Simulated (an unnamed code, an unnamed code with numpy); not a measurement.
# ZnO: Seebeck coefficient, 600 K against p-type doping, fitted and tested on a withheld row

System: ZnO, 4 Zn and 4 O in the cell, space group P4_2/mnm. Cell as run: a = 5.517, b = 5.517, c = 3.241 Å, angles 90.0, 90.0, 90.0°, 8 atoms. From the study “Band extrema and thermoelectric coefficients of ZnO”.

Method: DFT PBEsol, scalar-relativistic, plane waves, PAW; PAW set soft_1 (unnamed code). Settings shared by all rows: cutoff 600 eV. Semilocal functionals usually give gaps that are too small, and light masses that are too light along with them.

Boltzmann transport in rigid bands with a constant relaxation time, without phonon drag. Mean of the diagonal.

Results; the value marked ? is withheld:

```
p-type doping (cm⁻³)  Seebeck coefficient, 600 K (μV/K)
            1.000e17                              195.0
            1.000e18                              648.8
            3.000e18                              566.8
            1.000e19                              465.1
            3.000e19                                  ?
            1.000e20                              274.3
            3.000e20                              195.2
            1.000e21                              134.6
```

**Question.** What Seebeck coefficient, 600 K should the row at p-type doping = 3.000e19 cm⁻³ hold? Fit a suitable law to the other rows.

**Law.** For a non-degenerate semiconductor the Seebeck coefficient moves by (k/e) ln 10 = 198 μV/K for each decade of carriers, a straight line in log10 n. Only rows with |S| over 200 μV/K (a picked bound, near the onset of degeneracy) and past any maximum of |S| are used. In symbols, S = c0 + c1 log10 n, with Seebeck coefficient, 600 K in μV/K.

**Fit.** Least squares on 3 rows: the means are 19.159 for log10 n and 435.4 for the value; the sums about the means are Sxx = 1.19769 and Sxy = -229.822. So c1 = Sxy/Sxx = -191.889 and c0 = 435.4 − c1 × 19.159 = 4111.79.

```
p-type doping (cm⁻³)  log10 n  computed     fit  computed − fit
            3.000e18   18.477     566.8  566.26            0.54
            1.000e19       19     465.1  465.90           -0.80
            1.000e20       20     274.3  274.01            0.29
```

The slope is -192 μV/K a decade, 97 % of the non-degenerate 198.

**Prediction.** At p-type doping = 3.000e19 cm⁻³, log10 n = 19.477, so the law predicts 374.37 μV/K. The computed value is 372.2 μV/K, 2.17 below the prediction (0.6 % of it). The row lies between fitted rows, so this is an interpolation.

Measured cost of this study's runs, whether or not they are used above (unnamed code, PBEsol, ZnO, 8 atoms, cutoff 600 eV), all on 4 threads of Arm Neoverse V2, shared host:

| run | k-mesh | dense mesh | runs | wall time |
| --- | --- | --- | --- | --- |
| SCF | 4×4×6 | – | 1 | 3.5 s |
| cell relaxation | 4×4×8 | – | 2 | 13 to 17 s each |
| SCF, dense-mesh levels and bands, from a saved state | 4×4×8 | 10×10×16 | 1 | 19 s |
| SCF and states at listed k-points, from a saved state | 4×4×8 | – | 1 | 11 s |

Each time is that of one step. Some steps read the files of earlier runs, which need not all be listed here.

[Launcher and loader lines and one remark on files are left out of these logs.]

[Logs are printed without paths, hosts, clocks, repeated set-up lines and the standing remarks that a program may print on its own settings, such as how far it seeks lower states.]

[Hosts, paths, dates, database ids (printed as entryN), source tags and the programs' standing remarks are cut or masked in the printed files.]
